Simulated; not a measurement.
# AcClO: band edges against volume, part 2 of 4

How does the volume move the gap of AcClO?

DFT LDA, scalar-relativistic, plane waves, PAW.

So far, gap (eV): step 3 (curvature at the band edges) 4.31.

The database entry behind the starting cell is an old determination (1949), so it need not match the best structure at ambient conditions.

## Step 4: Another volume, V/V0 1.05

Only what the input leaves free is relaxed, among it some of the cell's degrees of freedom.

The next volume of the series.

The cell differs from the one that the last finished run ended in (a 4.250 → 4.320 Å, b 4.250 → 4.320 Å, c 7.080 → 7.196 Å).

input.yaml reads:

```yaml
crystal:
  lattice:
    - [4.3196845165, 0.0, 0.0]
    - [0.0, 4.3196845165, 0.0]
    - [0.0, 0.0, 7.1960862062]
  atoms:
    - { symbol: Ac, position: [0.0, 0.5, 0.1761645977] }
    - { symbol: Ac, position: [0.5, 0.0, 0.8238354023] }
    - { symbol: Cl, position: [0.0, 0.5, 0.6330509267] }
    - { symbol: Cl, position: [0.5, 0.0, 0.3669490733] }
    - { symbol: O, position: [0.0, 0.0, 0.0] }
    - { symbol: O, position: [0.5, 0.5, 0.0] }
kpoints:
  mp_grid: { grid: [6, 6, 4] }
hamiltonian:
  xc: lda
scf:
  occupations: { method: gaussian, width: 0.02 }
output:
  forces: true
  stress: true
  eigenvalues: true
relax:
  adjacent_minimum: "off"
  f_tol: 0.001
  max_steps: 60
  cell: { stress_tol: 0.02, fix: [volume] }
```

Started as:

```sh
$ dft run input.yaml --threads 4 --pin off --max-ram 9216MiB --backend cpu --events-out ev --progress --plain --runs-dir out
```

Numbers of over 12 decimals in the logs are rounded to 6 here.

Output:

```text
[...]
Crystal: 6 atoms, lattice volume = 134.277 Å³
Basis set: ecut = 590 eV, 4373 PW (Γ)
Bands: 41, of which v1, the nominal top of the filled ones, is band 34 counted from 1 (33 counted from 0)
Symmetry: 16 space group operations
[...]
k-points: 30 of 144
[...]
cell:  # Å, volume = 134.2766 Å³
    - [4.248726, 0, 0]
    - [0, 4.248726, 0]
    - [0, 0, 7.438459]
  atoms:
    - { symbol: Ac, position: [0, 0.5, 0.169796] }
    - { symbol: Ac, position: [0.5, 0, 0.830204] }
    - { symbol: Cl, position: [0, 0.5, 0.641843] }
    - { symbol: Cl, position: [0.5, 0, 0.358157] }
    - { symbol: O, position: [0, 0, 0] }
    - { symbol: O, position: [0.5, 0.5, 0] }
[key lines of the parts left out:]
SCF converged after 5 iterations
Free energy (F): -34565.225889 eV
Fermi energy:    10.261851 eV
P = ⅓ Tr σ = -5.6822 GPa (-56.822 kbar)
```

It took 13 s on 4 threads of AMD EPYC 9R45, shared host; peak memory 0.93 GiB.

The steps of the relaxation:

```
step  energy less that of the first step (eV)  largest force component (eV/Å)  pressure (GPa)  volume (Å³)
   1                                   0.0000                          0.5376           -7.54       134.28
   2                                   0.1033                          1.4281           -3.87       134.28
   3                                  -0.0265                          0.0511           -6.51       134.28
   4                                  -0.0341                          0.0289           -6.09       134.28
   5                                  -0.0369                          0.0109           -5.79       134.28
   6                                  -0.0370                          0.0030           -5.70       134.28
   7                                  -0.0370                          0.0007           -5.68       134.28
  8*                                  -0.0370                          0.0006           -5.68       134.28
```

Relaxation steps marked * repeat the geometry before them on a plane-wave basis chosen anew for their cell, so energy and pressure can jump there. Relaxation step 2 was tried and not accepted.

Forces are held to the 16 operations that the run works with; a distortion that breaks them can't arise in this run.

```
conventional cell, symmetrised  before  after  change
                         a (Å)   4.320  4.249  -1.6 %
                         b (Å)   4.320  4.249  -1.6 %
                         c (Å)   7.196  7.438  +3.4 %
              volume (Å³/atom)   22.38  22.38  +0.0 %
```

The atoms that moved most (Å, as changes of fractional coordinates times the final cell):

```
atom     dx     dy      dz  length
 Cl4  0.000  0.000  -0.065   0.065
 Cl3  0.000  0.000   0.065   0.065
 Ac1  0.000  0.000  -0.047   0.047
 Ac2  0.000  0.000   0.047   0.047
```

Final coordinates:

```xyz
6
Lattice="4.2487 0.0000 0.0000 0.0000 4.2487 0.0000 0.0000 0.0000 7.4385" Properties=species:S:1:pos:R:3 pbc="T T T"
Ac    0.0000    2.1244    1.2630
Ac    2.1244    0.0000    6.1754
Cl    0.0000    2.1244    4.7743
Cl    2.1244    0.0000    2.6641
O     0.0000    0.0000    0.0000
O     2.1244    2.1244    0.0000
```

The relaxation ends with a largest force component of 6.5e-4 eV/Å.

## Step 5: Bands over the whole zone, V/V0 1.05

Transport needs the bands over the whole zone. They are solved at fixed density on 8×8×6 points, with empty bands.

input.yaml reads:

```yaml
crystal:
  lattice:
    - [4.2487259619, 0.0, 0.0]
    - [0.0, 4.2487259619, 0.0]
    - [0.0, 0.0, 7.4384590399]
  atoms:
    - { symbol: Ac, position: [0.0, 0.5, 0.1697955773] }
    - { symbol: Ac, position: [0.5, 0.0, 0.8302044227] }
    - { symbol: Cl, position: [0.0, 0.5, 0.6418433476] }
    - { symbol: Cl, position: [0.5, 0.0, 0.3581566524] }
    - { symbol: O, position: [0.0, 0.0, 0.0] }
    - { symbol: O, position: [0.5, 0.5, 0.0] }
kpoints:
  mp_grid: { grid: [6, 6, 4] }
  band_path:
    path:
      - [[0.0, 0.0, 0.0], [0.0, 0.5, 0.0], [0.5, 0.5, 0.0], [0.0, 0.0, 0.0], [0.0, 0.0, 0.5], [0.0, 0.5, 0.5], [0.5, 0.5, 0.5], [0.0, 0.0, 0.5]]
      - [[0.0, 0.5, 0.0], [0.0, 0.5, 0.5]]
      - [[0.5, 0.5, 0.0], [0.5, 0.5, 0.5]]
    npoints: 8
hamiltonian:
  xc: lda
scf:
  occupations: { method: gaussian, width: 0.01 }
  n_extra_bands: 12
output:
  eigenvalues: true
  boltztrap: { nscf_kmesh: [8, 8, 6] }
checkpoint:
  read: start.run
  write: ck
  compress: false
  write_wavefunctions: false
  write_every: 100000
```

Output:

```text
[...]
Crystal: 6 atoms, lattice volume = 134.277 Å³
Basis set: ecut = 590 eV, 4345 PW (Γ)
Bands: 46, of which v1, the nominal top of the filled ones, is band 34 counted from 1 (33 counted from 0)
Symmetry: 16 space group operations
[...]
k-points: 30 of 144
[...]
SCF iter   2: F=-34565.225889 eV  HF=-34565.225889 eV  |F-HF|=5.82e-11  |Δ(HF+E_count)|=   1.49e-6  Δρ=3.17e-7  dr2=8.56e-11  ethr=1.00e-12  ⟨swp⟩=10.7  Hψ=7191  notcnv=0
SCF 1 converged in 2 iterations: F = -34565.225889 eV  dr2 = 8.56e-11
[...]
SCF converged after 2 iterations
Free energy (F): -34565.225889 eV
[...]
Internal energy: -34565.225889 eV  (E = F + TS)
E sigma→0 (E₀):  -34565.225889 eV
Fermi energy:    10.261829 eV
[...]
--- Band table (eV; the first three rows and the last of 30) ---
  k-point 0: bands = [... 30 lower, 6.9452, 7.7239, 8.0228, 8.0228, 12.5008, 12.6143, 13.4403, 14.1206, ... 8 higher]
  k-point 1: bands = [... 30 lower, 7.0903, 7.4765, 7.9645, 7.9645, 12.6895, 13.0164, 13.8756, 13.9008, ... 8 higher]
  k-point 2: bands = [... 30 lower, 7.2146, 7.2146, 7.8918, 7.8918, 13.0522, 13.4393, 13.6755, 14.1770, ... 8 higher]
  k-point 29: bands = [... 30 lower, 7.4570, 7.4570, 7.8218, 7.8218, 14.5170, 14.5170, 14.5706, 14.5706, ... 8 higher]
```

Run time: 4.8 s. Hardware: 4 threads; peak memory 0.95 GiB; 18 s of CPU time.

The electronic bands at the labelled points (eV, zero at the Fermi level of the run; v1 is the highest filled band, c1 the lowest empty one):

```
    point     v4     v3     v2     v1    c1    c2    c3    c4
        Γ  -3.32  -2.54  -2.24  -2.24  2.24  2.35  3.18  3.86
  halfway  -3.39  -2.76  -2.59  -2.55  3.18  3.44  3.46  3.85
        X  -3.23  -3.23  -2.67  -2.67  3.34  3.34  3.60  3.60
  halfway  -2.82  -2.82  -2.58  -2.58  3.40  3.40  3.95  3.95
        M  -2.92  -2.92  -2.44  -2.44  3.56  3.56  4.47  4.47
  halfway  -3.11  -3.06  -2.79  -2.24  3.43  3.51  3.95  4.00
        Γ  -3.32  -2.54  -2.24  -2.24  2.24  2.35  3.18  3.86
  halfway  -3.17  -2.79  -2.30  -2.30  2.43  2.75  3.61  3.64
        Z  -3.05  -3.05  -2.37  -2.37  2.79  3.18  3.41  3.92
  halfway  -3.37  -2.62  -2.54  -2.26  3.35  3.45  4.03  4.08
        R  -2.92  -2.92  -2.68  -2.68  3.39  3.39  4.52  4.52
  halfway  -2.87  -2.87  -2.55  -2.55  3.86  3.86  4.44  4.44
        A  -2.81  -2.81  -2.44  -2.44  4.25  4.25  4.31  4.31
  halfway  -2.96  -2.67  -2.52  -2.27  3.76  3.86  4.19  4.27
        Z  -3.05  -3.05  -2.37  -2.37  2.79  3.18  3.41  3.92
jump to X  -3.23  -3.23  -2.67  -2.67  3.34  3.34  3.60  3.60
  halfway  -3.06  -3.06  -2.68  -2.68  3.37  3.37  3.97  3.97
        R  -2.92  -2.92  -2.68  -2.68  3.39  3.39  4.52  4.52
jump to M  -2.92  -2.92  -2.44  -2.44  3.56  3.56  4.47  4.47
  halfway  -2.92  -2.92  -2.44  -2.44  3.81  3.81  4.38  4.38
        A  -2.81  -2.81  -2.44  -2.44  4.25  4.25  4.31  4.31
```

The path shows a nearly direct (within 0.01 eV) gap of 4.48 eV (valence top between M and Γ, conduction bottom at Γ).

## Step 6: Curvature at the band edges, V/V0 1.05

input.yaml, the sections that differ from step 5:

```yaml
kpoints:
  mp_grid: { grid: [6, 6, 4] }
output:
  eigenvalues: true
  eigenstates:
    kpoints:
      - [0.0, 0.0, 0.0]
      - [0.005409646, 0.0, 0.0]
      - [0.0, 0.005409646, 0.0]
      - [0.0, 0.0, 0.00947094]
      - [0.003825197, 0.003825197, 0.0]
      - [0.003825197, -0.003825197, 0.0]
      - [0.003825197, 0.0, 0.006696966]
      - [0.003825197, 0.0, -0.006696966]
      [... 151 more points cut here ...]
# crystal, hamiltonian, scf, checkpoint: as in step 5
```

Output:

```text
[...]
Crystal: 6 atoms, lattice volume = 134.277 Å³
Basis set: ecut = 590 eV, 4345 PW (Γ)
Bands: 46, of which v1, the nominal top of the filled ones, is band 34 counted from 1 (33 counted from 0)
Symmetry: 16 space group operations
[...]
k-points: 30 of 144
[...]
--- Band table (eV; the first three rows and the last of 30) ---
  k-point 0: bands = [... 30 lower, 6.9452, 7.7239, 8.0228, 8.0228, 12.5008, 12.6143, 13.4403, 14.1206, ... 8 higher]
  k-point 1: bands = [... 30 lower, 7.0903, 7.4765, 7.9645, 7.9645, 12.6895, 13.0164, 13.8756, 13.9008, ... 8 higher]
  k-point 2: bands = [... 30 lower, 7.2146, 7.2146, 7.8918, 7.8918, 13.0522, 13.4393, 13.6755, 14.1770, ... 8 higher]
  k-point 29: bands = [... 30 lower, 7.4570, 7.4570, 7.8218, 7.8218, 14.5170, 14.5170, 14.5706, 14.5706, ... 8 higher]
[key lines of the parts left out:]
SCF converged after 2 iterations
Free energy (F): -34565.225889 eV
Fermi energy:    10.261829 eV
```

The job ended after 6.1 s (4 threads; peak memory 1.2 GiB).

Principal masses from central differences at 0.008 and 0.03 1/Å; none where several bands meet, where no mass tensor could be fitted or where the gap at the point is too small for a parabola. Band extrema:

```
      band     point      k1      k2  k3  valleys in the zone  degeneracy  E - E_VBM (eV)  direct gap there (eV)  m1 (m_e)  m2 (m_e)  m3 (m_e)  DOS mass of one valley (m_e)  conductivity mass (m_e)  non-parabolicity (1/eV)
conduction         Γ       0       0   0                    1           1           4.476                  4.478     0.473     0.473     0.866                         0.578                    0.557                        -
   valence  Γ-M 0.48  0.2408  0.2408   0                    4           1               0                  5.674     0.644      7.41      8.72                          3.46                     1.66                        -
   valence         Γ       0       0   0                    1           2         -0.0019                  4.478         -         -         -                             -                        -                        -
```

At V/V0 = 1.05 the gap is 4.48 eV, from Γ–M at 0.48 to Γ, against 4.31 eV (k = (0, 0.22, -0.5) to Γ) at 1.

## Step 7: Another volume, V/V0 1.025

The next volume of the series.

The cell differs from the one that the last finished run ended in (a 4.249 → 4.285 Å, b 4.249 → 4.285 Å, c 7.438 → 7.139 Å).

input.yaml reads:

```yaml
crystal:
  lattice:
    - [4.2851255598, 0.0, 0.0]
    - [0.0, 4.2851255598, 0.0]
    - [0.0, 0.0, 7.1385150503]
  atoms:
    - { symbol: Ac, position: [0.0, 0.5, 0.1761645977] }
    - { symbol: Ac, position: [0.5, 0.0, 0.8238354023] }
    - { symbol: Cl, position: [0.0, 0.5, 0.6330509267] }
    - { symbol: Cl, position: [0.5, 0.0, 0.3669490733] }
    - { symbol: O, position: [0.0, 0.0, 0.0] }
    - { symbol: O, position: [0.5, 0.5, 0.0] }
kpoints:
  mp_grid: { grid: [6, 6, 4] }
hamiltonian:
  xc: lda
scf:
  occupations: { method: gaussian, width: 0.02 }
output:
  forces: true
  stress: true
  eigenvalues: true
  write_density: true
  write_potential: true
  elf: true
  volumetric_format: npy
relax:
  adjacent_minimum: "off"
  f_tol: 0.001
  max_steps: 60
  cell: { stress_tol: 0.02, fix: [volume] }
```

Output:

```text
[...]
Crystal: 6 atoms, lattice volume = 131.080 Å³
Basis set: ecut = 590 eV, 4269 PW (Γ)
Bands: 41, of which v1, the nominal top of the filled ones, is band 34 counted from 1 (33 counted from 0)
Symmetry: 16 space group operations
[...]
k-points: 30 of 144
[...]
cell:  # Å, volume = 131.0796 Å³
    - [4.249614, 0, 0.0]
    - [0, 4.249614, 0.0]
    - [0.0, 0.0, 7.258320]
  atoms:
    - { symbol: Ac, position: [0, 0.500000, 0.173359] }
    - { symbol: Ac, position: [0.500000, 0, 0.826641] }
    - { symbol: Cl, position: [0, 0.500000, 0.635903] }
    - { symbol: Cl, position: [0.500000, 0, 0.364097] }
    - { symbol: O, position: [0, 0, 0] }
    - { symbol: O, position: [0.500000, 0.500000, 0] }
[key lines of the parts left out:]
SCF converged after 7 iterations
Free energy (F): -34565.334668 eV
Fermi energy:    10.587028 eV
P = ⅓ Tr σ = -5.0816 GPa (-50.816 kbar)
```

Run time: 11 s. Hardware: 4 threads; peak memory 0.93 GiB; 41 s of CPU time.

Step by step:

```
step  energy less that of the first step (eV)  largest force component (eV/Å)  pressure (GPa)  volume (Å³)
   1                                   0.0000                          0.2812           -5.89       131.08
   2                                   0.0224                          0.7234           -4.05       131.08
   3                                  -0.0091                          0.0197           -5.31       131.08
   4                                  -0.0113                          0.0088           -5.11       131.08
   5                                  -0.0114                          0.0009           -5.08       131.08
  6*                                  -0.0114                          0.0010           -5.08       131.08
```

Relaxation steps marked * repeat the geometry before them on a plane-wave basis chosen anew for their cell, so energy and pressure can jump there. Relaxation step 2 was tried and not accepted.

Forces are held to the 16 operations that the run works with; a distortion that breaks them can't arise in this run.

```
conventional cell, symmetrised  before  after  change
                         a (Å)   4.285  4.250  -0.8 %
                         b (Å)   4.285  4.250  -0.8 %
                         c (Å)   7.139  7.258  +1.7 %
              volume (Å³/atom)   21.85  21.85  -0.0 %
```

The atoms that moved most (Å, as changes of fractional coordinates times the final cell):

```
atom     dx     dy      dz  length
 Cl4  0.000  0.000  -0.021   0.021
 Cl3  0.000  0.000   0.021   0.021
 Ac1  0.000  0.000  -0.020   0.020
 Ac2  0.000  0.000   0.020   0.020
```

The relaxed structure:

```xyz
6
Lattice="4.2496 0.0000 0.0000 0.0000 4.2496 0.0000 0.0000 0.0000 7.2583" Properties=species:S:1:pos:R:3 pbc="T T T"
Ac    0.0000    2.1248    1.2583
Ac    2.1248    0.0000    6.0000
Cl    0.0000    2.1248    4.6156
Cl    2.1248    0.0000    2.6427
O     0.0000    0.0000    0.0000
O     2.1248    2.1248    0.0000
```

The relaxation ends with a largest force component of 1.0e-3 eV/Å.

## Step 8: Bands over the whole zone, V/V0 1.025

input.yaml reads:

```yaml
crystal:
  lattice:
    - [4.2496135878, 0.0, 0.0]
    - [0.0, 4.2496135878, 0.0]
    - [0.0, 0.0, 7.2583198002]
  atoms:
    - { symbol: Ac, position: [0.0, 0.5, 0.1733594921] }
    - { symbol: Ac, position: [0.5, 0.0, 0.8266405079] }
    - { symbol: Cl, position: [0.0, 0.5, 0.6359034607] }
    - { symbol: Cl, position: [0.5, 0.0, 0.3640965393] }
    - { symbol: O, position: [0.0, 0.0, 0.0] }
    - { symbol: O, position: [0.5, 0.5, 0.0] }
kpoints:
  mp_grid: { grid: [6, 6, 4] }
  band_path:
    path:
      - [[0.0, 0.0, 0.0], [0.0, 0.5, 0.0], [0.5, 0.5, 0.0], [0.0, 0.0, 0.0], [0.0, 0.0, 0.5], [0.0, 0.5, 0.5], [0.5, 0.5, 0.5], [0.0, 0.0, 0.5]]
      - [[0.0, 0.5, 0.0], [0.0, 0.5, 0.5]]
      - [[0.5, 0.5, 0.0], [0.5, 0.5, 0.5]]
    npoints: 8
hamiltonian:
  xc: lda
scf:
  occupations: { method: gaussian, width: 0.01 }
  n_extra_bands: 12
output:
  eigenvalues: true
  boltztrap: { nscf_kmesh: [8, 8, 6] }
checkpoint:
  read: start.run
  write: ck
  compress: false
  write_wavefunctions: false
  write_every: 100000
```

Output:

```text
[...]
Crystal: 6 atoms, lattice volume = 131.080 Å³
Basis set: ecut = 590 eV, 4281 PW (Γ)
Bands: 46, of which v1, the nominal top of the filled ones, is band 34 counted from 1 (33 counted from 0)
Symmetry: 16 space group operations
[...]
k-points: 30 of 144
[...]
--- Band table (eV; the first three rows and the last of 30) ---
  k-point 0: bands = [... 30 lower, 7.2989, 8.0171, 8.3866, 8.3866, 12.7874, 13.0817, 13.9300, 14.4566, ... 8 higher]
  k-point 1: bands = [... 30 lower, 7.4288, 7.7761, 8.3279, 8.3279, 13.0032, 13.4780, 14.3020, 14.4369, ... 8 higher]
  k-point 2: bands = [... 30 lower, 7.5504, 7.5504, 8.2535, 8.2535, 13.4756, 13.7158, 14.1683, 14.5351, ... 8 higher]
  k-point 29: bands = [... 30 lower, 7.8475, 7.8475, 8.1970, 8.1970, 14.9073, 14.9073, 14.9352, 14.9352, ... 8 higher]
[key lines of the parts left out:]
SCF converged after 2 iterations
Free energy (F): -34565.334668 eV
Fermi energy:    10.586996 eV
```

It took 4.7 s on 4 threads; peak memory 0.92 GiB; 18 s of CPU time.

The electronic bands at the labelled points (eV, zero at the Fermi level of the run; v1 is the highest filled band, c1 the lowest empty one):

```
    point     v4     v3     v2     v1    c1    c2    c3    c4
        Γ  -3.29  -2.57  -2.20  -2.20  2.20  2.50  3.34  3.87
  halfway  -3.34  -2.78  -2.55  -2.53  3.17  3.57  3.58  3.93
        X  -3.22  -3.22  -2.64  -2.64  3.39  3.39  3.72  3.72
  halfway  -2.79  -2.79  -2.53  -2.53  3.51  3.51  3.99  3.99
        M  -2.88  -2.88  -2.38  -2.38  3.65  3.65  4.53  4.53
  halfway  -3.07  -3.07  -2.77  -2.20  3.54  3.67  3.95  4.01
        Γ  -3.29  -2.57  -2.20  -2.20  2.20  2.50  3.34  3.87
  halfway  -3.16  -2.81  -2.26  -2.26  2.42  2.89  3.71  3.85
        Z  -3.04  -3.04  -2.33  -2.33  2.89  3.13  3.58  3.95
  halfway  -3.38  -2.58  -2.51  -2.21  3.35  3.54  4.10  4.10
        R  -2.86  -2.86  -2.67  -2.67  3.44  3.44  4.58  4.58
  halfway  -2.81  -2.81  -2.49  -2.49  3.92  3.92  4.53  4.53
        A  -2.74  -2.74  -2.39  -2.39  4.32  4.32  4.35  4.35
  halfway  -2.93  -2.64  -2.47  -2.22  3.82  3.95  4.26  4.27
        Z  -3.04  -3.04  -2.33  -2.33  2.89  3.13  3.58  3.95
jump to X  -3.22  -3.22  -2.64  -2.64  3.39  3.39  3.72  3.72
  halfway  -3.02  -3.02  -2.65  -2.65  3.41  3.41  4.12  4.12
        R  -2.86  -2.86  -2.67  -2.67  3.44  3.44  4.58  4.58
jump to M  -2.88  -2.88  -2.38  -2.38  3.65  3.65  4.53  4.53
  halfway  -2.88  -2.88  -2.39  -2.39  3.92  3.92  4.41  4.41
        A  -2.74  -2.74  -2.39  -2.39  4.32  4.32  4.35  4.35
```

The path shows a nearly direct (within 0.01 eV) gap of 4.40 eV (valence top between M and Γ, conduction bottom at Γ).

(Continued in part 3 of 4.)

[Launcher and loader lines and one remark on files are left out of these logs.]

[Logs are printed without paths, hosts, clocks, repeated set-up lines and the standing remarks that a program may print on its own settings, such as how far it seeks lower states.]

[Hosts, paths, dates, database ids (printed as entryN), source tags and the programs' standing remarks are cut or masked in the printed files.]
